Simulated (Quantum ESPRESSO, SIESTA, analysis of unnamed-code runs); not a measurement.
## As_i (6-fold void) in BAs (F-43m): levels and formation energies (SIESTA)

Question: at which Fermi levels does As_i (6-fold void) in BAs (F-43m) change its charge? Model: a cell of 54 host atoms with 1 As put in.

Calculated with SIESTA 5.4.2; SIESTA numerical-orbital DFT, PBEsol, DZP basis, PseudoDojo 0.4.1 potentials converted to PSML; charged supercells in a uniform background, point-charge correction with alignment at far sites.

**What experiment says.**

“Basic Physical Properties of Cubic Boron Arsenide” (2019, arxiv:1911.11281) reports for BAs, zinc blende, by UV-visible absorption (single crystal grown by chemical vapor transport, 300 K): band gap (indirect optical gap from absorption edge) 1.82 eV [room-temperature optical absorption edge, not a zero-temperature fundamental gap].

Report form: the programs' logs are mostly left out.

**1. Starting point**

The cell holds 55 atoms: 27 B and 28 As. Cell: a = 10.225 Å, b = 10.225 Å, c = 10.225 Å, α = 59.9°, β = 59.9°, γ = 59.9°. It derives from BAs (space group F-43m). Nearest the centre at fractional (0.208, 0.708, 0.208): As55 at 0.00 Å, B15 at 2.00 Å, B31 at 2.00 Å, As16 at 2.00 Å, As32 at 2.00 Å, As14 at 2.00 Å, B33 at 2.00 Å, B27 at 3.13 Å.

Structure file:

```xyz
55
Lattice="0.0066 7.2299 7.2299 7.2299 0.0066 7.2299 7.2299 7.2299 0.0066" Properties=species:S:1:pos:R:3 pbc="T T T"
B     0.0003    0.0003    0.0003
As    1.2053    1.2053    1.2053
B     2.4102    2.4102    0.0025
As    3.6153    3.6153    1.2075
B     4.8202    4.8202    0.0047
As    6.0253    6.0253    1.2098
B     2.4102    0.0025    2.4102
As    3.6153    1.2075    3.6153
B     4.8202    2.4124    2.4124
As    6.0253    3.6175    3.6175
B     7.2301    4.8224    2.4146
As    8.4352    6.0275    3.6197
B     4.8202    0.0047    4.8202
As    6.0253    1.2098    6.0253
B     7.2301    2.4146    4.8224
As    8.4352    3.6197    6.0275
B     9.6401    4.8246    4.8246
As   10.8452    6.0297    6.0297
B     0.0025    2.4102    2.4102
As    1.2075    3.6153    3.6153
B     2.4124    4.8202    2.4124
As    3.6175    6.0253    3.6175
B     4.8224    7.2301    2.4146
As    6.0275    8.4352    3.6197
B     2.4124    2.4124    4.8202
As    3.6175    3.6175    6.0253
B     4.8224    4.8224    4.8224
As    6.0275    6.0275    6.0275
B     7.2324    7.2324    4.8246
As    8.4374    8.4374    6.0297
B     4.8224    2.4146    7.2301
As    6.0275    3.6197    8.4352
B     7.2324    4.8246    7.2324
As    8.4374    6.0297    8.4374
B     9.6423    7.2346    7.2346
As   10.8474    8.4396    8.4396
B     0.0047    4.8202    4.8202
As    1.2098    6.0253    6.0253
B     2.4146    7.2301    4.8224
As    3.6197    8.4352    6.0275
B     4.8246    9.6401    4.8246
As    6.0297   10.8452    6.0297
B     2.4146    4.8224    7.2301
As    3.6197    6.0275    8.4352
B     4.8246    7.2324    7.2324
As    6.0297    8.4374    8.4374
B     7.2346    9.6423    7.2346
As    8.4396   10.8474    8.4396
B     4.8246    4.8246    9.6401
As    6.0297    6.0297   10.8452
B     7.2346    7.2346    9.6423
As    8.4396    8.4396   10.8474
B     9.6445    9.6445    9.6445
As   10.8496   10.8496   10.8496
As    6.6288    3.0171    6.6288
```

The host's dielectric constants go in as inputs: 10.03 for the electrons alone, 10.13 with the ions, from a response run on this crystal (DFPT, PBEsol, Quantum ESPRESSO) at that run's own cell.

The cell's shortest repeat is 10.2 Å.

The primitive cell was relaxed at this level beforehand, to 27.96 Å³.

The defect-free supercell was relaxed beforehand, from displaced atoms: they ended at most 0.01 Å from the sites they started about, so the symmetric structure holds.

**2. Band edges**

Levels are counted from the valence top, which comes from the unit cell, dense mesh; the energy of the host comes from the defect-free supercell at the defects' own k-points, so that the host's part of the sampling error cancels.

The input, host.fdf:

```
SystemName                      BAs
SystemLabel                     host
NumberOfSpecies                 2
NumberOfAtoms                   2
%block ChemicalSpeciesLabel
  1    5 B
  2   33 As
%endblock ChemicalSpeciesLabel
LatticeConstant                 1.0 Ang
%block LatticeVectors
     0.002214000     2.409960000     2.409960000
     2.409960000     0.002214000     2.409960000
     2.409960000     2.409960000     0.002214000
%endblock LatticeVectors
AtomicCoordinatesFormat         Fractional
%block AtomicCoordinatesAndAtomicSpecies
     0.000053296     0.000053296     0.000053296  1
     0.249958214     0.249958214     0.249958214  2
%endblock AtomicCoordinatesAndAtomicSpecies
%block kgrid.MonkhorstPack
   12   0   0  0.00
    0  12   0  0.00
    0   0  12  0.00
%endblock kgrid.MonkhorstPack
XC.Functional                   GGA
XC.Authors                      PBEsol
PAO.BasisSize                   DZP
PAO.EnergyShift                 0.005 Ry
Mesh.Cutoff                     300 Ry
OccupationFunction              FD
ElectronicTemperature           0.01 eV
MaxSCFIterations                150
SCF.MustConverge                true
SCF.Mixer.Method                Pulay
SCF.Mixer.Weight                0.2
SCF.Mixer.History               10
SCF.DM.Tolerance                1.0e-4
SCF.H.Tolerance                 1.0e-3 eV
WriteForces                     true
Charge.Mulliken                 end
```

Command:

```bash
> OMP_NUM_THREADS=1 siesta host.fdf > host.out
```

Run time: 24 s. Hardware: 1 MPI rank of Arm Neoverse V2, shared host; peak memory 0.19 GiB.

The gap at this level is 1.38 eV.

Test of the sampling: at one point at (¼, ¼, ¼) the host's energy lies 151 meV an atom above its value on the primitive cell's dense mesh, too far, so all defect runs take a 2×2×2 mesh.

**3. Relaxing each charge state**

Each state starts from the atoms near the defect displaced at random, so that no symmetry of the ideal site is imposed. An odd electron count needs spin polarisation, and the total moment is held fixed to keep the state apart from its neighbours in spin. Charge −2 is shown in full.

The input, defect.fdf:

```
SystemName                      B27As28
SystemLabel                     defect
NumberOfSpecies                 2
NumberOfAtoms                   55
%block ChemicalSpeciesLabel
  1    5 B
  2   33 As
%endblock ChemicalSpeciesLabel
LatticeConstant                 1.0 Ang
%block LatticeVectors
     0.006642000     7.229880000     7.229880000
     7.229880000     0.006642000     7.229880000
     7.229880000     7.229880000     0.006642000
%endblock LatticeVectors
AtomicCoordinatesFormat         Fractional
%block AtomicCoordinatesAndAtomicSpecies
    -0.000718319     0.004847268    -0.004828004  1
     0.084510039     0.085304961     0.086054662  2
     0.002345770    -0.000150034     0.336744306  1
     0.083319404     0.083319404     0.416652738  2
     0.000017765     0.000017765     0.666684432  1
     0.083319404     0.083319404     0.749986071  2
     0.000017765     0.333351099     0.000017765  1
     0.083319404     0.416652738     0.083319404  2
     0.000017765     0.333351099     0.333351099  1
     0.082775329     0.418453244     0.420687425  2
     0.000017765     0.333351099     0.666684432  1
     0.083319404     0.416652738     0.749986071  2
    -0.001837468     0.667673046    -0.004187141  1
     0.083732700     0.751983188     0.077596964  2
    -0.004699606     0.667834412     0.338132369  1
     0.088866859     0.745996572     0.415804126  2
    -0.001344162     0.664441014     0.664339925  1
     0.083319404     0.749986071     0.749986071  2
     0.333161381    -0.005540136     0.003366184  1
     0.416652738     0.083319404     0.083319404  2
     0.333351099     0.000017765     0.333351099  1
     0.416652738     0.083319404     0.416652738  2
     0.333351099     0.000017765     0.666684432  1
     0.416652738     0.083319404     0.749986071  2
     0.333351099     0.333351099     0.000017765  1
     0.418642727     0.411259877     0.087151810  2
     0.338185052     0.331567707     0.334710551  1
     0.413379355     0.422137702     0.414018968  2
     0.333351099     0.333351099     0.666684432  1
     0.416652738     0.416652738     0.749986071  2
     0.334563959     0.661047075     0.000676883  1
     0.412162873     0.753566415     0.086467278  2
     0.336475213     0.670299020     0.331057016  1
     0.418524281     0.752628649     0.410705595  2
     0.333351099     0.666684432     0.666684432  1
     0.411628779     0.748665174     0.752546425  2
     0.666684432     0.000017765     0.000017765  1
     0.749986071     0.083319404     0.083319404  2
     0.666684432     0.000017765     0.333351099  1
     0.749986071     0.083319404     0.416652738  2
     0.666684432     0.000017765     0.666684432  1
     0.749986071     0.083319404     0.749986071  2
     0.666684432     0.333351099     0.000017765  1
     0.749986071     0.416652738     0.083319404  2
     0.666684432     0.333351099     0.333351099  1
     0.749986071     0.416652738     0.416652738  2
     0.666684432     0.333351099     0.666684432  1
     0.749986071     0.416652738     0.749986071  2
     0.668458700     0.670837301    -0.000725805  1
     0.749986071     0.749986071     0.083319404  2
     0.666684432     0.666684432     0.333351099  1
     0.749445799     0.746499727     0.422364137  2
     0.666684432     0.666684432     0.666684432  1
     0.749986071     0.749986071     0.749986071  2
     0.212062730     0.705028881     0.211507608  2
%endblock AtomicCoordinatesAndAtomicSpecies
%block kgrid.MonkhorstPack
    2   0   0  0.50
    0   2   0  0.50
    0   0   2  0.50
%endblock kgrid.MonkhorstPack
XC.Functional                   GGA
XC.Authors                      PBEsol
PAO.BasisSize                   DZP
PAO.EnergyShift                 0.005 Ry
Mesh.Cutoff                     300 Ry
NetCharge                       -2.0
Spin                            polarized
%block DM.InitSpin
    15   0.200
    16   0.200
    31   0.200
    32   0.200
    55   0.200
%endblock DM.InitSpin
Spin.Fix                        true
Spin.Total                      1.0
OccupationFunction              FD
ElectronicTemperature           0.01 eV
MaxSCFIterations                150
SCF.MustConverge                true
SCF.Mixer.Method                Pulay
SCF.Mixer.Weight                0.1
SCF.Mixer.History               10
SCF.DM.Tolerance                3.0e-4
SCF.H.Tolerance                 3.0e-3 eV
WriteForces                     true
Charge.Mulliken                 end
SaveRho                         true
SaveElectrostaticPotential      true
Charge.Hirshfeld                end
Charge.Voronoi                  end
MD.TypeOfRun                    Broyden
MD.Steps                        90
MD.MaxForceTol                  0.04 eV/Ang
MD.MaxDispl                     0.15 Ang
WriteCoorStep                   true
AtomCoorFormatOut               Fractional
```

Command:

```bash
> OMP_NUM_THREADS=1 siesta defect.fdf > defect.out
```

The job ended after 2.4 h (1 MPI rank; peak memory 1.4 GiB).

The steps and moves of this run count from the displaced start.

Relaxation path:

```csv
step,energy less that of the first step (eV),largest force (eV/Å)
0,0.0000,15.7498
1,-6.8565,4.8754
2,-7.6710,1.6997
3,-8.0194,0.9034
4,-8.2361,0.6418
5,-8.3370,0.6405
6,-8.4168,0.5316
7,-8.5140,0.3609
8,-8.5462,0.4198
9,-8.5507,0.4319
10,-8.5260,0.3172
11,-8.4986,0.2164
12,-8.5078,0.2036
13,-8.5107,0.2033
14,-8.5144,0.2184
15,-8.5126,0.2041
16,-8.5049,0.1470
17,-8.5031,0.1306
18,-8.5006,0.0771
19,-8.5012,0.0556
20,-8.5027,0.0525
21,-8.5057,0.0395
```

The atoms that moved most (Å):

```csv
atom,dx,dy,dz,length
As32,-0.158,0.159,0.422,0.478
As16,0.433,0.103,-0.134,0.465
As14,-0.064,-0.391,-0.173,0.433
B17,0.159,0.148,-0.083,0.233
B49,-0.138,0.119,0.082,0.200
As2,-0.122,0.064,-0.110,0.176
B13,-0.096,-0.084,-0.110,0.169
B19,-0.005,0.012,0.122,0.122
```

Neighbours of As55 at the end:

```csv
atom,distance (Å)
B31,1.989
B15,2.012
B33,2.028
As14,2.435
As32,2.435
As16,2.453
As2,2.920
B1,3.143
B19,3.150
B3,3.168
B27,3.176
As26,3.178
As10,3.189
As28,3.199
```

Energies on the run's own zero. States near gap, by row:

```csv
spin,k,band,energy (eV),filled by count
up,0,248,-5.31,1
up,0,249,-5.043,1
up,0,250,-4.667,1
up,0,251,-3.885,1
up,0,252,-3.695,1
up,0,253,-3.131,0
up,0,254,-3.078,0
up,0,255,-2.971,0
up,0,256,-2.895,0
up,1,248,-5.565,1
up,1,249,-4.824,1
up,1,250,-4.545,1
up,1,251,-3.471,1
up,1,252,-3.162,1
up,1,253,-2.822,0
up,1,254,-2.506,0
up,1,255,-2.367,0
up,1,256,-2.319,0
down,0,247,-5.434,1
down,0,248,-5.269,1
down,0,249,-5.016,1
down,0,250,-4.639,1
down,0,251,-3.812,1
down,0,252,-3.603,0
down,0,253,-3.102,0
down,0,254,-3.042,0
down,0,255,-2.95,0
down,1,247,-5.681,1
down,1,248,-5.547,1
down,1,249,-4.778,1
down,1,250,-4.507,1
down,1,251,-3.361,1
down,1,252,-3.095,0
down,1,253,-2.772,0
down,1,254,-2.478,0
down,1,255,-2.337,0
```

Spin density in the ac plane at fractional y = 0.708, through the centre, with atoms of B and As within 0.45 Å of it.

Values in units of 1e-2 e/Å³, 13 rows by 16 columns, each cell a mean:
```
 0.4  0.8  1.6  0.7  0.2  0.5  0.3  0.7  1.0  0.4  0.6  1.0  0.6  0.2  0.3  0.4
 0.5  0.3  0.3  0.4  0.1  0.2  0.3  0.1  0.2  0.2  0.2  0.5  0.4  0.2  0.1  0.2
 0.2  0.2  0.1  0.1  0.1  0.1  0.2  0.2  0.1  0.1  0.1  0.1  0.0  0.1  0.3  0.3
 0.5  0.2  0.1  0.0  0.1  0.1  0.0  0.1  0.0  0.1  0.1  0.0  0.0  0.2  0.8  0.9
 0.8  0.3  0.1  0.0  0.0  0.3  0.1  0.0  0.0  0.1  0.3  0.2  0.1  0.1  0.2  0.5
 0.4  0.5  0.4  0.1  0.0  0.1  0.1  0.0  0.0  0.0  0.1  0.1  0.1  0.1  0.3  0.6
 1.8  0.7  1.0  0.4  0.1  0.1  0.1  0.0  0.0  0.0  0.0  0.0  0.1  0.1  0.3  1.2
 1.1  1.5  1.1  0.3 -0.1  0.1  0.2  0.1  0.0  0.1  0.1  0.0  0.2  0.5  0.2  0.3
 1.6  0.8  0.3  0.2  0.3 -0.1  0.1  0.2  0.0  0.1  0.2  0.1  0.1  0.3  0.2  0.5
 1.5  2.5  1.1  0.8  1.2  0.3 -0.1  0.1  0.1  0.0  0.0  0.0  0.1  0.2  0.2  0.2
 1.1  0.4  0.4  0.2  1.1  0.3  0.5  0.8  0.4  0.1  0.0  0.0  0.1  0.2  0.8  1.7
 1.6  0.8  0.3  0.8  2.1  0.5  1.3  1.2  0.6  0.4  0.2  0.2  0.1  0.3  0.4  1.4
 0.2  1.1  1.9  0.4  2.2  1.6  0.7  2.1  0.8  0.6  0.9  0.6  0.3  0.4  0.5  0.2
```
Columns run along a (10.2 Å), rows up along c (10.2 Å). Atoms in or near the plane, at fractional coordinates: B at (0.99, 0.99), B at (0.00, 0.33), As at (0.06, 0.46), B at (0.99, 0.69), As at (0.08, 0.75), B at (0.33, 0.00), As at (0.46, 0.06), B at (0.34, 0.33), As at (0.42, 0.41), B at (0.33, 0.67), As at (0.41, 0.75), B at (0.69, 0.99), As at (0.75, 0.08), B at (0.67, 0.33) and more.

Valence density in the ac plane at fractional y = 0.708, through the centre, with atoms of B and As within 0.45 Å of it. It is the smooth field of the valence electrons, not physical close to the nuclei.

Ten steps, logarithmic in the rise over the least value, from '_' (0 e/Å³) to '@' (14 e/Å³), each cell a mean:
```
------::::::::::------::::::::::::----------::::::::------
----::..........::------::........::::------::........::--
------::..______..::----::..______....------::..______..::
--====--::______..::--====--..______..--======::..____..::
--##%%##==::......::==%%%%**--........--**%%%%++::......::
--**@@@@##--::::::::==%%@@@@++--::::::--++@@@@%%==--::::--
--==**%%##==----------==##%%++------------++%%%%++--------
----------------------------------------------==----------
----::::::::::::--------::::....::----------::::::::::----
==--::....____..::------::..____....::------::..____..::--
======::..______..::----::..________::------::..______..--
++%%%%++::..____..::--==--::..______..::--==--::..____..::
==%%@@%%==::......::==##%%**--........::++%%%%++::......::
--==****==--::::::::==%%@@@@++--::::::::==%%@@%%==--::::::
::--------::::::------++##%%**------------++%%%%++--------
----::::::::::------------==------------------==----------
------------------------::::::::::----------::::::::::----
------==**%%##==--------::..____....::------::..____..::::
::::----##@@%%%%==--::::::....______::------::..______..::
----::::==%%@@@@**--::------::..____..--====--::..____..::
==++==--::==####++--::--==++==::......--++%%%%++::....::--
++%%%%++--::--------::--++%%%%++--::::--++@@@@%%==::::::--
==##%%##--::::------::::==##@@##==--------**%%%%++--------
====++++--::::--------::::--++++====--------====----------
```
Columns run along a (10.2 Å), rows up along c (10.2 Å). Atoms in or near the plane, at fractional coordinates: B at (0.99, 0.99), B at (0.00, 0.33), As at (0.06, 0.46), B at (0.99, 0.69), As at (0.08, 0.75), B at (0.33, 0.00), As at (0.46, 0.06), B at (0.34, 0.33), As at (0.42, 0.41), B at (0.33, 0.67), As at (0.41, 0.75), B at (0.69, 0.99), As at (0.75, 0.08), B at (0.67, 0.33) and more.

[end of part 1 of 2]

[Logs are printed without paths, hosts, clocks, repeated set-up lines and the standing remarks that a program may print on its own settings, such as how far it seeks lower states.]

[Hosts, paths, dates, database ids (printed as entryN), source tags and the programs' standing remarks are cut or masked in the printed files.]

[For some hosts the program warned that the k-mesh of the response run may be too coarse for force constants and the static dielectric constant; such warnings are not shown here.]

[Charge tables in the logs are Mulliken or Hirshfeld populations, whose sizes and signs can differ; where basis functions stand at a vacancy, SIESTA counts their charge against the missing atom's valence.]

[In relaxation paths of CP2K, step 0 can be the structure after the first move, since the trajectory file begins there, and the last row can be the final structure solved once more.]

[This study's Quantum ESPRESSO runs used version 7.5.]
